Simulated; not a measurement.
# EuH3Pd: which magnetic order is lowest, part 2 of 2

Aim: find out whether EuH3Pd carries moments, and which collinear order costs least.

Plane-wave spin-polarised DFT; first run at PBE with U = 6 eV on Eu f; each input names its own settings.

So far, largest site moment (μB): step 2 (start 1: ferro +) 6.81; step 3 (run 2 (antiferro q=(1/2,1/2,1/2) +−)) 6.80.

## 4. Start 3: antiferro q=(0,1/2,1/2) +−

Level of this step: PBE with U = 6 eV on Eu f; plane-wave spin-polarised DFT, collinear, default PAW files, self-consistent single point.

The density is converged from the given moments; the state reached depends on that start.

This order needs a doubled cell of 10 atoms.

This run holds the same structure in another cell (a 7.600 → 3.800 Å, b 5.374 → 7.600 Å, α 60.0 → 45.0°, β 45.0 → 90.0°, γ 45.0 → 90.0°).

The input, input.yaml:

```yaml
crystal:
  lattice:
    - [3.8001, 0.0, 0.0]
    - [0.0, 7.6002, 0.0]
    - [0.0, 3.8001, 3.8001]
  atoms:
    - { symbol: Eu, position: [0.5, 0.0, 0.5], spin: 7.0 }
    - { symbol: Eu, position: [0.5, 0.5, 0.5], spin: -7.0 }
    - { symbol: H, position: [0.5, 0.0, 0.0] }
    - { symbol: H, position: [0.5, 0.5, 0.0] }
    - { symbol: H, position: [0.0, 0.25, 0.0] }
    - { symbol: H, position: [0.0, 0.75, 0.0] }
    - { symbol: H, position: [0.0, 0.75, 0.5] }
    - { symbol: H, position: [0.0, 0.25, 0.5] }
    - { symbol: Pd, position: [0.0, 0.0, 0.0] }
    - { symbol: Pd, position: [0.0, 0.5, 0.0] }
magnetization:
  spin_polarized: true
kpoints:
  mp_grid: { grid: [10, 5, 10] }
hamiltonian:
  xc: pbe
  hubbard:
    sites: [{ species: Eu, l: f, u_eff: 6.0 }]
    projectors: ortho-atomic
scf:
  occupations: { method: fermi_dirac, width: 0.15 }
  lower_state_search: "off"
checkpoint:
  write: ground.run
  compress: false
  write_wavefunctions: false
  write_every: 100000
```

Command:

```console
> dft run input.yaml --threads 4 --pin off --max-ram 8192MiB --backend cpu --events-out ev --progress --plain --runs-dir out
```

Numbers of over 12 decimals in the logs are rounded to 6 here.

What it wrote:

```text
[...]
Crystal: 10 atoms, lattice volume = 109.753 Å³
Basis set: ecut = 420 eV, 2101 PW (Γ)
Bands: 55, of which v1, the nominal top of the filled ones, is band 38 counted from 1 (37 counted from 0)
Symmetry: 16 space group operations
[...]
k-points: 72 of 500
[...]
Starting moments: Σ|m| = 14 μB on 2 of 10 sites
[...]
k-point 1 ↑: bands = [... 34 lower, 11.4223, 11.4305, 11.7606, 14.3998, 14.5828, 15.3532, 17.3377, 17.3891, ... 14 higher]
  k-point 2 ↑: bands = [... 34 lower, 11.4538, 11.4708, 12.7540, 13.5774, 14.5304, 15.3185, 16.6354, 16.6869, ... 14 higher]
  k-point 71 ↓: bands = [... 34 lower, 11.4141, 11.4164, 11.4988, 12.2936, 12.5146, 15.8035, 16.2225, 16.5846, ... 14 higher]
Occupation matrices written to <dir>
[key lines of the parts left out:]
SCF converged after 14 iterations (12 of them on 55 bands)
Magnetization: 0.0000 μB (38.0000 up, 38.0000 down)
Free energy (F): -31578.581150 eV
Fermi energy:    13.461088 eV
```

Wall time 15 s (4 threads of Arm Neoverse V2, shared host); peak memory 0.98 GiB.

Site moment by atom:

```
atom  site moment (μB)
 Eu1              6.80
 Eu2             -6.80
  H3              0.00
  H4              0.00
  H5              0.00
  H6              0.00
  H7              0.00
  H8              0.00
 Pd9              0.00
Pd10              0.00
```

The run ends antiferromagnetic, with moments up to 6.80 μB, 1.45 meV an atom above the first run in free energy.

## 5. Order 4, typed as antiferro q=(0,0,1/2) +−

This order needs a doubled cell of 10 atoms.

This run holds the same structure in another cell (b 7.600 → 3.800 Å, c 5.374 → 7.600 Å, α 45.0 → 90.0°).

input.yaml, the sections that differ from step 4:

```yaml
crystal:
  lattice:
    - [3.8001, 0.0, 0.0]
    - [0.0, 3.8001, 0.0]
    - [0.0, 0.0, 7.6002]
  atoms:
    - { symbol: Eu, position: [0.5, 0.5, 0.25], spin: 7.0 }
    - { symbol: Eu, position: [0.5, 0.5, 0.75], spin: -7.0 }
    - { symbol: H, position: [0.5, 0.0, 0.0] }
    - { symbol: H, position: [0.5, 0.0, 0.5] }
    - { symbol: H, position: [0.0, 0.5, 0.0] }
    - { symbol: H, position: [0.0, 0.5, 0.5] }
    - { symbol: H, position: [0.0, 0.0, 0.25] }
    - { symbol: H, position: [0.0, 0.0, 0.75] }
    - { symbol: Pd, position: [0.0, 0.0, 0.0] }
    - { symbol: Pd, position: [0.0, 0.0, 0.5] }
kpoints:
  mp_grid: { grid: [10, 10, 5] }
# magnetization, hamiltonian, scf, checkpoint: as in step 4
```

What it wrote:

```text
[...]
Crystal: 10 atoms, lattice volume = 109.753 Å³
Basis set: ecut = 420 eV, 2153 PW (Γ)
Bands: 55, of which v1, the nominal top of the filled ones, is band 38 counted from 1 (37 counted from 0)
Symmetry: 16 space group operations
[...]
k-points: 63 of 500
[...]
Starting moments: Σ|m| = 14 μB on 2 of 10 sites
[...]
k-point 1 ↑: bands = [... 34 lower, 11.5440, 11.5640, 14.2109, 14.4157, 14.8849, 15.5125, 15.5125, 16.9105, ... 14 higher]
  k-point 2 ↑: bands = [... 34 lower, 11.5416, 12.4135, 13.5819, 14.2445, 14.8843, 15.8976, 15.8976, 16.8255, ... 14 higher]
  k-point 62 ↓: bands = [... 34 lower, 11.3867, 11.3971, 11.4241, 11.4788, 11.4788, 15.8340, 15.9817, 17.1496, ... 14 higher]
Occupation matrices written to <dir>
[key lines of the parts left out:]
SCF converged after 19 iterations (17 of them on 55 bands)
Magnetization: 0.0000 μB (38.0000 up, 38.0000 down)
Free energy (F): -31578.583386 eV
Fermi energy:    13.457816 eV
```

The job ended after 14 s (4 threads; peak memory 0.9 GiB).

The run ends antiferromagnetic, with moments up to 6.80 μB, 1.22 meV an atom above the first run in free energy.

## 6. Ranking

Lowest of the starts tried; no proof of the ground state. Ranking, by row:

```
                 typed order        final state  order kept  energy over the lowest (meV an atom)  energy (meV a magnetic atom)  largest moment (μB)  net moment (μB a cell)  atoms
                     ferro +      ferromagnetic         yes                                     0                             0                6.808                   7.075      5
    antiferro q=(0,0,1/2) +-  antiferromagnetic         yes                                 1.225                         6.125                6.803                       0     10
  antiferro q=(0,1/2,1/2) +-  antiferromagnetic         yes                                 1.449                         7.243                6.802                       0     10
antiferro q=(1/2,1/2,1/2) +-  antiferromagnetic         yes                                 2.265                         11.33                6.799                       0     10
```

## 7. Check by the couplings

Couplings from a run on the lowest state (constrained moments), for some of the shells:

```
 pair  distance (Å)  mean J (meV)  range within the shell (meV)
Eu–Eu          3.80         0.819                             0
Eu–Eu          5.37        0.0506                             0
Eu–Eu          6.58         0.109                             0
Eu–Eu          7.60        2.1e-4                             0
Eu–Eu          8.50       0.00259                             0
Eu–Eu          9.31       0.00639                             0
```

With E = −Σ J e·e over ordered pairs, summed pair by pair out to 10.75 Å, the orders cost (meV a magnetic atom):

```
                 typed order  self-consistent  from the couplings
                     ferro +              0.0                 0.0
    antiferro q=(0,0,1/2) +-              6.1                 6.1
  antiferro q=(0,1/2,1/2) +-              7.2                 7.6
antiferro q=(1/2,1/2,1/2) +-             11.3                11.7
```

## 8. Results

```
lowest state found                : ferromagnetic (typed ferro +)
largest site moment in that state : 6.81 μB
net moment a cell in that state   : 7.08 μB
next state                        : antiferromagnetic, 6.12 meV a magnetic atom higher
```

Of the runs that finished, the ferromagnetic state from the start «ferro +» lies lowest, with moments up to 6.81 μB, 6.1 meV a magnetic atom below the next, an antiferromagnetic state. The moments on Eu change by no more than 1 % between the orders, so they keep their size. The couplings rank the orders as the self-consistent runs do; the largest miss is 0.407 meV, on an order at 7.24 meV.

**Limits.** Only free energies at a smearing of 0.15 eV are compared; with states at the Fermi level the differences shift at zero width. Only the starts of this study were tried; further patterns, canted and longer-period orders are not in the ranking. The cell is a database entry; whether it is the phase that this substance takes at low temperature was not checked, so the results belong to this structure alone. The program's own search for lower states was off in the run that this rests on. The 4f shell is half filled, so it carries no orbital moment to first order.

[Logs and program files are shortened in this print: banners, set-up blocks, solver, clock and traceback lines can be left out without a mark of their own.]

[Logs are printed without paths, hosts, clocks, repeated set-up lines and the standing remarks that a program may print on its own settings, such as how far it seeks lower states.]

[Hosts, paths, dates, database ids (printed as entryN), source tags and the programs' standing remarks are cut or masked in the printed files.]

[Where a cell is said to come from a database of computed structures, the database is the Materials Project.]
